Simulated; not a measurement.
# AlN (P6_3mc): B_N, q = −2

One charge state (−2) of a substitutional impurity in AlN (P6_3mc), run in a cell of 72 host atoms with 1 N taken out and 1 B put in.

Calculated with an electronic-structure code; plane-wave PAW DFT, r2SCAN; relaxation and single points of a defect supercell at fixed charge in a uniform background.

## 1. Set-up

The cell holds 72 atoms: 36 Al, 35 N and 1 B. Cell: a = 9.320 Å, b = 9.320 Å, c = 9.956 Å, α = 90.0°, β = 90.0°, γ = 120.0°. It derives from AlN (space group P6_3mc). Nearest the centre at fractional (0.556, 0.444, 0.440): B35 at 0.00 Å, Al26 at 1.89 Å, Al58 at 1.89 Å, Al34 at 1.89 Å, Al33 at 1.90 Å, N28 at 3.07 Å, N32 at 3.07 Å, N60 at 3.07 Å. The cell carries charge −2.

As a file:

```xyz
72
Lattice="9.3196 0.0000 0.0000 -4.6598 8.0710 0.0000 0.0000 0.0000 9.9565" Properties=species:S:1:pos:R:3 pbc="T T T"
Al    1.5533    0.8968    2.4852
Al    0.0000    1.7936    4.9743
N     1.5533    0.8968    4.3848
N     0.0000    1.7936    1.8957
Al    1.5533    0.8968    7.4634
Al    0.0000    1.7936    9.9525
N     1.5533    0.8968    9.3631
N     0.0000    1.7936    6.8739
Al    0.0000    3.5871    2.4852
Al   -1.5533    4.4839    4.9743
N     0.0000    3.5871    4.3848
N    -1.5533    4.4839    1.8957
Al    0.0000    3.5871    7.4634
Al   -1.5533    4.4839    9.9525
N     0.0000    3.5871    9.3631
N    -1.5533    4.4839    6.8739
Al   -1.5533    6.2774    2.4852
Al   -3.1065    7.1742    4.9743
N    -1.5533    6.2774    4.3848
N    -3.1065    7.1742    1.8957
Al   -1.5533    6.2774    7.4634
Al   -3.1065    7.1742    9.9525
N    -1.5533    6.2774    9.3631
N    -3.1065    7.1742    6.8739
Al    4.6598    0.8968    2.4852
Al    3.1065    1.7936    4.9743
N     4.6598    0.8968    4.3848
N     3.1065    1.7936    1.8957
Al    4.6598    0.8968    7.4634
Al    3.1065    1.7936    9.9525
N     4.6598    0.8968    9.3631
N     3.1065    1.7936    6.8739
Al    3.1065    3.5871    2.4852
Al    1.5533    4.4839    4.9743
B     3.1065    3.5871    4.3848
N     1.5533    4.4839    1.8957
Al    3.1065    3.5871    7.4634
Al    1.5533    4.4839    9.9525
N     3.1065    3.5871    9.3631
N     1.5533    4.4839    6.8739
Al    1.5533    6.2774    2.4852
Al    0.0000    7.1742    4.9743
N     1.5533    6.2774    4.3848
N     0.0000    7.1742    1.8957
Al    1.5533    6.2774    7.4634
Al    0.0000    7.1742    9.9525
N     1.5533    6.2774    9.3631
N     0.0000    7.1742    6.8739
Al    7.7663    0.8968    2.4852
Al    6.2130    1.7936    4.9743
N     7.7663    0.8968    4.3848
N     6.2130    1.7936    1.8957
Al    7.7663    0.8968    7.4634
Al    6.2130    1.7936    9.9525
N     7.7663    0.8968    9.3631
N     6.2130    1.7936    6.8739
Al    6.2130    3.5871    2.4852
Al    4.6598    4.4839    4.9743
N     6.2130    3.5871    4.3848
N     4.6598    4.4839    1.8957
Al    6.2130    3.5871    7.4634
Al    4.6598    4.4839    9.9525
N     6.2130    3.5871    9.3631
N     4.6598    4.4839    6.8739
Al    4.6598    6.2774    2.4852
Al    3.1065    7.1742    4.9743
N     4.6598    6.2774    4.3848
N     3.1065    7.1742    1.8957
Al    4.6598    6.2774    7.4634
Al    3.1065    7.1742    9.9525
N     4.6598    6.2774    9.3631
N     3.1065    7.1742    6.8739
```

Known beforehand: the electronic dielectric constant, (4.49, 4.49, 4.72), and the static one, (8.15, 8.15, 9.65), computed on the host (DFPT, PBEsol, on the r2SCAN cell), and a cell off the functional's own equilibrium shifts the ionic part.

The cell's shortest repeat is 9.3 Å.

## 2. Relaxation, r2SCAN

Each atom starts 0.05 Å or so off its site in a random direction: a symmetric start keeps its symmetry, and would miss off-centre moves and Jahn–Teller distortions. Forces are taken at one point at (¼, ¼, ¼). The cell holds 2 electrons more than the neutral one, with a uniform background that keeps it neutral on the whole.

qm2.relax/input.yaml reads:

```yaml
crystal:
  lattice:
    - [9.31956554, 9.0e-08, 0.0]
    - [-4.65978284, 8.07098046, 0.0]
    - [0.0, 0.0, 9.95647772]
  atoms:
    - { symbol: Al, position: [0.22222222, 0.11111111, 0.24960167] }
    - { symbol: Al, position: [0.11111111, 0.22222222, 0.49960167] }
    - { symbol: "N", position: [0.22222222, 0.11111111, 0.44039833] }
    - { symbol: "N", position: [0.11111111, 0.22222222, 0.19039833] }
    - { symbol: Al, position: [0.22222222, 0.11111111, 0.74960167] }
    - { symbol: Al, position: [0.11111111, 0.22222222, 0.99960167] }
    - { symbol: "N", position: [0.22222222, 0.11111111, 0.94039833] }
    - { symbol: "N", position: [0.11111111, 0.22222222, 0.69039833] }
    - { symbol: Al, position: [0.22222222, 0.44444444, 0.24960167] }
    - { symbol: Al, position: [0.11111111, 0.55555556, 0.49960167] }
    - { symbol: "N", position: [0.22222222, 0.44444444, 0.44039833] }
    - { symbol: "N", position: [0.11111111, 0.55555556, 0.19039833] }
    - { symbol: Al, position: [0.22222222, 0.44444444, 0.74960167] }
    - { symbol: Al, position: [0.11111111, 0.55555556, 0.99960167] }
    - { symbol: "N", position: [0.22222222, 0.44444444, 0.94039833] }
    - { symbol: "N", position: [0.11111111, 0.55555556, 0.69039833] }
    - { symbol: Al, position: [0.22222222, 0.77777778, 0.24960167] }
    - { symbol: Al, position: [0.11111111, 0.88888889, 0.49960167] }
    - { symbol: "N", position: [0.22222222, 0.77777778, 0.44039833] }
    - { symbol: "N", position: [0.11111111, 0.88888889, 0.19039833] }
    - { symbol: Al, position: [0.22222222, 0.77777778, 0.74960167] }
    - { symbol: Al, position: [0.11111111, 0.88888889, 0.99960167] }
    - { symbol: "N", position: [0.22222222, 0.77777778, 0.94039833] }
    - { symbol: "N", position: [0.11111111, 0.88888889, 0.69039833] }
    - { symbol: Al, position: [0.55555556, 0.11111111, 0.24960167] }
    - { symbol: Al, position: [0.44444444, 0.22222222, 0.49960167] }
    - { symbol: "N", position: [0.55555556, 0.11111111, 0.44039833] }
    - { symbol: "N", position: [0.44444444, 0.22222222, 0.19039833] }
    - { symbol: Al, position: [0.55555556, 0.11111111, 0.74960167] }
    - { symbol: Al, position: [0.44444444, 0.22222222, 0.99960167] }
    - { symbol: "N", position: [0.55555556, 0.11111111, 0.94039833] }
    - { symbol: "N", position: [0.44444444, 0.22222222, 0.69039833] }
    - { symbol: Al, position: [0.55555556, 0.44444444, 0.24960167] }
    - { symbol: Al, position: [0.44444444, 0.55555556, 0.49960167] }
    - { symbol: B, position: [0.55555556, 0.44444444, 0.44039833] }
    - { symbol: "N", position: [0.44444444, 0.55555556, 0.19039833] }
    - { symbol: Al, position: [0.55555556, 0.44444444, 0.74960167] }
    - { symbol: Al, position: [0.44444444, 0.55555556, 0.99960167] }
    - { symbol: "N", position: [0.55555556, 0.44444444, 0.94039833] }
    - { symbol: "N", position: [0.44444444, 0.55555556, 0.69039833] }
    - { symbol: Al, position: [0.55555556, 0.77777778, 0.24960167] }
    - { symbol: Al, position: [0.44444444, 0.88888889, 0.49960167] }
    - { symbol: "N", position: [0.55555556, 0.77777778, 0.44039833] }
    - { symbol: "N", position: [0.44444444, 0.88888889, 0.19039833] }
    - { symbol: Al, position: [0.55555556, 0.77777778, 0.74960167] }
    - { symbol: Al, position: [0.44444444, 0.88888889, 0.99960167] }
    - { symbol: "N", position: [0.55555556, 0.77777778, 0.94039833] }
    - { symbol: "N", position: [0.44444444, 0.88888889, 0.69039833] }
    - { symbol: Al, position: [0.88888889, 0.11111111, 0.24960167] }
    - { symbol: Al, position: [0.77777778, 0.22222222, 0.49960167] }
    - { symbol: "N", position: [0.88888889, 0.11111111, 0.44039833] }
    - { symbol: "N", position: [0.77777778, 0.22222222, 0.19039833] }
    - { symbol: Al, position: [0.88888889, 0.11111111, 0.74960167] }
    - { symbol: Al, position: [0.77777778, 0.22222222, 0.99960167] }
    - { symbol: "N", position: [0.88888889, 0.11111111, 0.94039833] }
    - { symbol: "N", position: [0.77777778, 0.22222222, 0.69039833] }
    - { symbol: Al, position: [0.88888889, 0.44444444, 0.24960167] }
    - { symbol: Al, position: [0.77777778, 0.55555556, 0.49960167] }
    - { symbol: "N", position: [0.88888889, 0.44444444, 0.44039833] }
    - { symbol: "N", position: [0.77777778, 0.55555556, 0.19039833] }
    - { symbol: Al, position: [0.88888889, 0.44444444, 0.74960167] }
    - { symbol: Al, position: [0.77777778, 0.55555556, 0.99960167] }
    - { symbol: "N", position: [0.88888889, 0.44444444, 0.94039833] }
    - { symbol: "N", position: [0.77777778, 0.55555556, 0.69039833] }
    - { symbol: Al, position: [0.88888889, 0.77777778, 0.24960167] }
    - { symbol: Al, position: [0.77777778, 0.88888889, 0.49960167] }
    - { symbol: "N", position: [0.88888889, 0.77777778, 0.44039833] }
    - { symbol: "N", position: [0.77777778, 0.88888889, 0.19039833] }
    - { symbol: Al, position: [0.88888889, 0.77777778, 0.74960167] }
    - { symbol: Al, position: [0.77777778, 0.88888889, 0.99960167] }
    - { symbol: "N", position: [0.88888889, 0.77777778, 0.94039833] }
    - { symbol: "N", position: [0.77777778, 0.88888889, 0.69039833] }
  host:
    repeats: [3, 3, 2]
    atoms:
      - { symbol: Al, position: [0.66666667, 0.33333333, 0.49920333] }
      - { symbol: Al, position: [0.33333333, 0.66666667, 0.99920333] }
      - { symbol: "N", position: [0.66666667, 0.33333333, 0.88079667] }
      - { symbol: "N", position: [0.33333333, 0.66666667, 0.38079667] }
total_charge: -2
basis:
  ecutwfc: 500
  xc_grid: 2
hamiltonian:
  xc: r2scan
  pseudopotentials: { kind: paw, paw: { folder: soft_1 } }
kpoints:
  mp_grid: { grid: [1, 1, 1], shift: [0.25, 0.25, 0.25] }
scf:
  occupations: { method: fixed }
  max_iter: 80
output:
  forces: true
  charged_corrections:
    epsilon: [4.49, 4.49, 4.72]
    static_epsilon: [8.15, 8.15, 9.65]
    defect_position: [0.555556, 0.444444, 0.440398]
relax:
  f_tol: 0.02
  max_steps: 80
  random_displacement: { amplitude: 0.05, seed: 7903 }
checkpoint:
  write: "../qm2.relax.run"
  compress: false
  write_wavefunctions: true
  write_every: 100000
```

Started as:

```bash
$ dft run input.yaml --threads 4 --pin off --max-ram 7536MiB --backend cpu --events-out ev --progress --plain --runs-dir out
```

Numbers of over 12 decimals in the logs are rounded to 6 here.

What it wrote:

```text
[... repeated set-up lines and file paths are left out, and long positions are rounded to six places ...]
Engine: dft, aarch64-unknown-linux-gnu
Pseudopotentials: kind: paw
Pseudopotential: Al, paw, valence charge 3, recommended cutoff 500 eV (meta_gga), soft_1/Al.paw
Pseudopotential: N, paw, valence charge 5, recommended cutoff 500 eV (meta_gga), soft_1/N.paw
Pseudopotential: B, paw, valence charge 3, recommended cutoff 500 eV (meta_gga), soft_1/B.paw
Functional definition: r2SCAN
  parameter k0 = 0.174
  parameter k1 = 0.065
  parameter a1 = 4.9479
  exchange = r2scan_x(k0 = k0, k1 = k1, a1 = a1)
  correlation = r2scan_c
Crystal: 72 atoms, lattice volume = 748.907 Å³
Basis set: ecut = 500 eV, 18913 PW (Γ), exchange–correlation on 144×144×150 points (8 copies of the dense FFT grid, shifted against one another)
Bands: 216, of which v1, the nominal top of the filled ones, is band 144 counted from 1 (143 counted from 0)
Symmetry: 1 space group operations
k-points: 1
Non-local potential: Al, projectors of the file, l = 0: 2, l = 1: 2, l = 2: 1
Non-local potential: N, projectors of the file, l = 0: 2, l = 1: 2, l = 2: 1
Non-local potential: B, projectors of the file, l = 0: 2, l = 1: 2, l = 2: 1
PAW form: soft (Blöchl's): semilocal exchange-correlation on the pseudo side does not see the compensation charge
PAW frozen core: Al, regenerated for the run's functional (the file was generated under x = pbe(κ = 0.804, μ = 0.219515), c = pbe(β = 0.066725))
PAW frozen core: N, regenerated for the run's functional (the file was generated under x = pbe(κ = 0.804, μ = 0.219515), c = pbe(β = 0.066725))
PAW frozen core: B, regenerated for the run's functional (the file was generated under x = pbe(κ = 0.804, μ = 0.219515), c = pbe(β = 0.066725))
PAW one-centre angular grid: Al, 302 points (default); XC on 160 Gauss nodes
PAW one-centre angular grid: N, 302 points (default); XC on 160 Gauss nodes
PAW one-centre angular grid: B, 302 points (default); XC on 223 of its mesh's 2233 points in the sphere
Initial density: superposition of atomic densities (chi_scale 0.1, normalization cell, long waves kept (reshape's long-wave potential 0.28 eV rms))
Initial wavefunctions: pseudopotential atomic-orbital guess
Functional: x = r2scan, c = r2scan; τ floored in thin density (d = 2e-4 eV/Å³)
SCF iter   1: F=—  HF=-33207.623177 eV  |F-HF|=—  |Δ(HF+E_count)|=         —  Δρ=1.28e-1  dr2=1.71e2  dr2_τ=1.85e1  ethr=3.10e-3  ⟨swp⟩=5.0  Hψ=683  notcnv=0  defer=70
preconditioner: auto → Resta (q_TF=auto, 2.327 Å⁻¹)  ε∞=3.3  [insulator: Δε(μ)=6.661 eV  Ē_g=15.117 eV  n_scr=156 (ndim 8)  ℏωp=23.0 eV  f_vac=0.000  ε∞_Penn≈3.3]
SCF iter   2: F=—  HF=-33166.680433 eV  |F-HF|=—  |Δ(HF+E_count)|=    4.09e1  Δρ=4.67e-2  dr2=1.59e1  dr2_τ=3.10e0  ethr=3.10e-3  ⟨swp⟩=3.0  Hψ=385  notcnv=0  defer=66
SCF iter   3: F=—  HF=-33169.053069 eV  |F-HF|=—  |Δ(HF+E_count)|=    2.37e0  Δρ=2.19e-2  dr2=2.59e0  dr2_τ=1.72e-1  ethr=3.10e-3  ⟨swp⟩=3.0  Hψ=370  notcnv=0  defer=68
SCF iter   4: F=—  HF=-33169.282406 eV  |F-HF|=—  |Δ(HF+E_count)|=   2.29e-1  Δρ=4.24e-3  dr2=8.60e-2  dr2_τ=1.91e-2  ethr=9.00e-4  ⟨swp⟩=3.0  Hψ=359  notcnv=0  defer=69
SCF iter   5: F=—  HF=-33169.296774 eV  |F-HF|=—  |Δ(HF+E_count)|=   1.44e-2  Δρ=7.83e-4  dr2=3.61e-3  dr2_τ=4.67e-4  ethr=2.99e-5  ⟨swp⟩=3.0  Hψ=294  notcnv=0  defer=70
SCF iter   6: F=—  HF=-33169.297238 eV  |F-HF|=—  |Δ(HF+E_count)|=   4.64e-4  Δρ=3.96e-4  dr2=1.09e-3  dr2_τ=1.79e-4  ethr=1.25e-6  ⟨swp⟩=2.0  Hψ=293  notcnv=0  defer=70
SCF iter   7: F=—  HF=-33169.297099 eV  |F-HF|=—  |Δ(HF+E_count)|=   1.40e-4  Δρ=6.23e-5  dr2=2.71e-5  dr2_τ=2.53e-6  ethr=3.79e-7  ⟨swp⟩=2.0  Hψ=297  notcnv=0  defer=70
SCF iter   8: F=-33169.297104 eV  HF=-33169.297105 eV  |F-HF|=6.87e-7  |Δ(HF+E_count)|=   6.22e-6  Δρ=1.69e-5  dr2=2.02e-6  dr2_τ=2.82e-7  ethr=3.47e-9  ⟨swp⟩=4.0  Hψ=511  notcnv=0
SCF 1 converged in 8 iterations: F = -33169.297104 eV  dr2 = 2.02e-6
  greatest PAW one-centre occupation: 0.806 electrons in one spin orbital (limit 2), on the N atom at site 2 (counted from 0), in its partial waves of l = 0
relax step   1: F+E_penalty+E_count = -33169.29710431 eV  Δ(F+E_penalty+E_count) = +0.000e0 eV  max|allowed force component| = 2.539e0 eV/Å  Δτ_max = 0.0000 Å  (8 SCF iters, dr2 threshold 1.00e-5 eV, accepted)
[... the SCF cycles and remarks between the steps are left out from here to the last step ...]
relax step   2: F+E_penalty+E_count = -33171.61681637 eV  Δ(F+E_penalty+E_count) = -2.320e0 eV  max|allowed force component| = 1.153e0 eV/Å  Δτ_max = 0.1218 Å  (6 SCF iters, dr2 threshold 1.00e-4 eV, accepted)
relax step   3: F+E_penalty+E_count = -33172.35817910 eV  Δ(F+E_penalty+E_count) = -7.414e-1 eV  max|allowed force component| = 2.860e-1 eV/Å  Δτ_max = 0.0931 Å  (6 SCF iters, dr2 threshold 8.31e-5 eV, accepted)
relax step   4: F+E_penalty+E_count = -33172.36806094 eV  Δ(F+E_penalty+E_count) = -9.882e-3 eV  max|allowed force component| = 1.250e-1 eV/Å  Δτ_max = 0.0182 Å  (5 SCF iters, dr2 threshold 5.11e-6 eV, accepted)
relax step   5: F+E_penalty+E_count = -33172.37148273 eV  Δ(F+E_penalty+E_count) = -3.422e-3 eV  max|allowed force component| = 1.156e-1 eV/Å  Δτ_max = 0.0219 Å  (5 SCF iters, dr2 threshold 9.77e-7 eV, accepted)
relax step   6: F+E_penalty+E_count = -33172.35909512 eV  Δ(F+E_penalty+E_count) = +1.239e-2 eV  max|allowed force component| = 1.312e-1 eV/Å  Δτ_max = 0.0312 Å  (5 SCF iters, dr2 threshold 2.55e-6 eV, rejected (line search))
relax step   7: F+E_penalty+E_count = -33172.37399317 eV  Δ(F+E_penalty+E_count) = -2.510e-3 eV  max|allowed force component| = 5.177e-2 eV/Å  Δτ_max = 0.0151 Å  (7 SCF iters, accepted)
relax step   8: F+E_penalty+E_count = -33172.37485224 eV  Δ(F+E_penalty+E_count) = -8.591e-4 eV  max|allowed force component| = 1.024e-2 eV/Å  Δτ_max = 0.0226 Å  (5 SCF iters, dr2 threshold 5.37e-7 eV, accepted)
iter 1 solved again at ethr=7.48e-11 eV; its pass at ethr=3.10e-3 eV (dr2=2.15e-7 eV) is discarded
SCF iter   1: F=—  HF=-33172.374852 eV  |F-HF|=—  |Δ(HF+E_count)|=         —  Δρ=5.57e-6  dr2=2.15e-7  dr2_τ=2.48e-8  ethr=7.48e-11  ⟨swp⟩=1.0  Hψ=498  notcnv=0  defer=64
SCF iter   2: F=-33172.374852 eV  HF=-33172.374852 eV  |F-HF|=3.30e-8  |Δ(HF+E_count)|=   3.06e-8  Δρ=2.91e-6  dr2=5.63e-8  dr2_τ=3.59e-9  ethr=3.47e-11  ⟨swp⟩=2.0  Hψ=630  notcnv=0
SCF 9 converged in 2 iterations: F = -33172.374852 eV  dr2 = 5.63e-8
relax step   9: F+E_penalty+E_count = -33172.37485230 eV  Δ(F+E_penalty+E_count) = -6.041e-8 eV  max|allowed force component| = 1.021e-2 eV/Å  Δτ_max = 0.0000 Å  (2 SCF iters, accepted)
NSCF: frozen V_eff on 1 k-points
the band table was solved once a step of the walk had ended and its energy, with any forces and stress, was formed, with the checks that follow a solve (1172 applications of the Hamiltonian). They found nothing against the state; [...]
iter 1 solved again at ethr=1.96e-11 eV; its pass at ethr=3.10e-3 eV (dr2=5.64e-8 eV) is discarded
SCF iter   1: F=—  HF=-33172.374852 eV  |F-HF|=—  |Δ(HF+E_count)|=         —  Δρ=2.91e-6  dr2=5.63e-8  dr2_τ=3.59e-9  ethr=1.96e-11  ⟨swp⟩=1.0  Hψ=602  notcnv=0
SCF iter   2: F=-33172.374852 eV  HF=-33172.374852 eV  |F-HF|=1.42e-8  |Δ(HF+E_count)|=   2.40e-8  Δρ=1.84e-6  dr2=2.32e-8  dr2_τ=5.32e-10  ethr=1.96e-11  ⟨swp⟩=3.0  Hψ=473  notcnv=0
SCF 10 converged in 2 iterations: F = -33172.374852 eV  dr2 = 2.32e-8
NSCF: frozen V_eff on 1 k-points
the band table was solved once a step of the walk had ended and its energy, with any forces and stress, was formed, with the checks that follow a solve (784 applications of the Hamiltonian). They found nothing against the state; [...]
SCF converged after 2 iterations
Free energy (F): -33172.374852 eV
Harris-Foulkes:  -33172.374852 eV  (|F-HF|=1.42e-8)
Internal energy: -33172.374852 eV  (E = F + TS)
E sigma→0 (E₀):  -33172.374852 eV
Fermi energy:    9.065372 eV
--- Per-component energies (eV) ---
  E_band       = 431.592252
  E_kinetic    = 5638.161347
  E_local      = -7459.926925  (includes V_loc(G=0)·N_el)
  E_nonlocal   = 1552.407554
  E_hartree    = 2790.767808
  E_xc         = -3462.296262
  E_vxc        = -4233.602055  (∫ρ·V_xc dr)
  E_paw        = -21733.280258  (= ΣΔE_a)
  E_vpaw       = -871.815383  (= ΣTr[D̂ρ^β])
  E_aug_tail   = 0.000414  (compensation charges beyond the density's cutoff)
  E_vtau       = 224.831885  (kinetic-family band-sum trace: ∫τ·v_τ [+ j·A + Jᵃ·Aᵃ] dr)
  E_ewald      = -10494.991428
  E_core_change = -3.217102  (= ΣΔE_core)
  E_smearing   = -0.000000  (= −TS)
  E_closure    = 0.000000  (closes the sum)
  E_deformation_potential = -34.553105  (in the stress; not in F)
  Σ components = -33172.374852   (vs F -33172.374852, Δ=0.00e0)
--- Forces (eV/Å), atoms counted from 1 ---
  atom   1  Al    -0.00158666    -0.00115980    -0.00156726
  atom   2  Al    -0.00320834    -0.00186399     0.00095147
  [... 23 atoms left out ...]
  atom  26  Al     0.00102354     0.00274100    -0.00315239
  [... 1 atom left out ...]
  atom  28  N      0.00055954    -0.00077093    -0.00205097
  [... 3 atoms left out ...]
  atom  32  N      0.00027689     0.00065994     0.00270598
  atom  33  Al    -0.00075374     0.00056825    -0.00708854
  atom  34  Al     0.00323565    -0.00259680    -0.00532226
  atom  35  B     -0.00284403     0.00163233     0.01048973
  [... 4 atoms left out ...]
  atom  40  N      0.00209532    -0.00062499     0.00175543
  [... 17 atoms left out ...]
  atom  58  Al    -0.00114240    -0.00308615    -0.00319030
  [... 1 atom left out ...]
  atom  60  N      0.00016985    -0.00026487    -0.00239449
  [... 3 atoms left out ...]
  atom  64  N     -0.00017471    -0.00012635     0.00345920
  [... 8 atoms left out ...]
  max |Σ_I F_I| component: 1.84e-2 eV/Å
--- Charged-cell corrections in eV (Makov–Payne, q = -2.000 e, ε = [8.150, 8.150, 9.650]) ---
  F (periodic)     = -33172.374852  (uncorrected; the corrections below are reported, never added to it)
  E_corr1          = +1.051110  (monopole, q²α_M/2ε̄L, of the cell on which ε is isotropic)
  F Makov-Payne    = -33171.323742  (F + E_corr1; no measured alignment; for a localised charge, not one spread in a band: unchecked)
  no potential alignment in this run, which stands beside a crystal: run the host's input off dft write-host-input, and read the two finished runs by dft place-levels (neither reads a slab, a wire or a sheet, whose cell leaves a vacuum)
--- Band table (eV) ---
  k-point 0: bands = ["-8.8757", "-8.6016", "-8.4390", "-8.3934", [... 208 left out ...] "17.7909", "17.9038", "17.9492", "18.0724"]
--- Relaxed structure (9 steps of the walk, 8 accepted, 0 SCFs on fresh bases) ---
  F+E_penalty+E_count = -33172.37485230 eV   max|allowed force component| = 1.021e-2 eV/Å
  atoms:
    - { symbol: Al, position: [0.225370, 0.112967, 0.250452] }
    - { symbol: Al, position: [0.114965, 0.224549, 0.498441] }
    [... 23 atoms left out ...]
    - { symbol: Al, position: [0.441674, 0.216502, 0.501906] }
    [... 1 atom left out ...]
    - { symbol: N, position: [0.443533, 0.219969, 0.182585] }
    [... 3 atoms left out ...]
    - { symbol: N, position: [0.439106, 0.211108, 0.696252] }
    - { symbol: Al, position: [0.555734, 0.444920, 0.253566] }
    - { symbol: Al, position: [0.441304, 0.559346, 0.501920] }
    - { symbol: B, position: [0.555459, 0.445157, 0.451016] }
    [... 4 atoms left out ...]
    - { symbol: N, position: [0.439033, 0.561559, 0.696202] }
    [... 17 atoms left out ...]
    - { symbol: Al, position: [0.784134, 0.558989, 0.501860] }
    [... 1 atom left out ...]
    - { symbol: N, position: [0.780678, 0.557095, 0.182586] }
    [... 3 atoms left out ...]
    - { symbol: N, position: [0.789532, 0.561554, 0.696207] }
    [... 8 atoms left out ...]
```

Wall time 3 min (4 threads of Arm Neoverse N1, shared host); peak memory 1.6 GiB.

(Part 1 of 2 ends here.)

[Logs are printed without paths, hosts, clocks, repeated set-up lines and the standing remarks that a program may print on its own settings, such as how far it seeks lower states.]

[Hosts, paths, dates, database ids (printed as entryN), source tags and the programs' standing remarks are cut or masked in the printed files.]

[A defect's name tells the site on which it was built; relaxed atoms can leave that site.]

[For some hosts the program warned that the k-mesh of the response run may be too coarse for force constants and the static dielectric constant; such warnings are not shown here.]
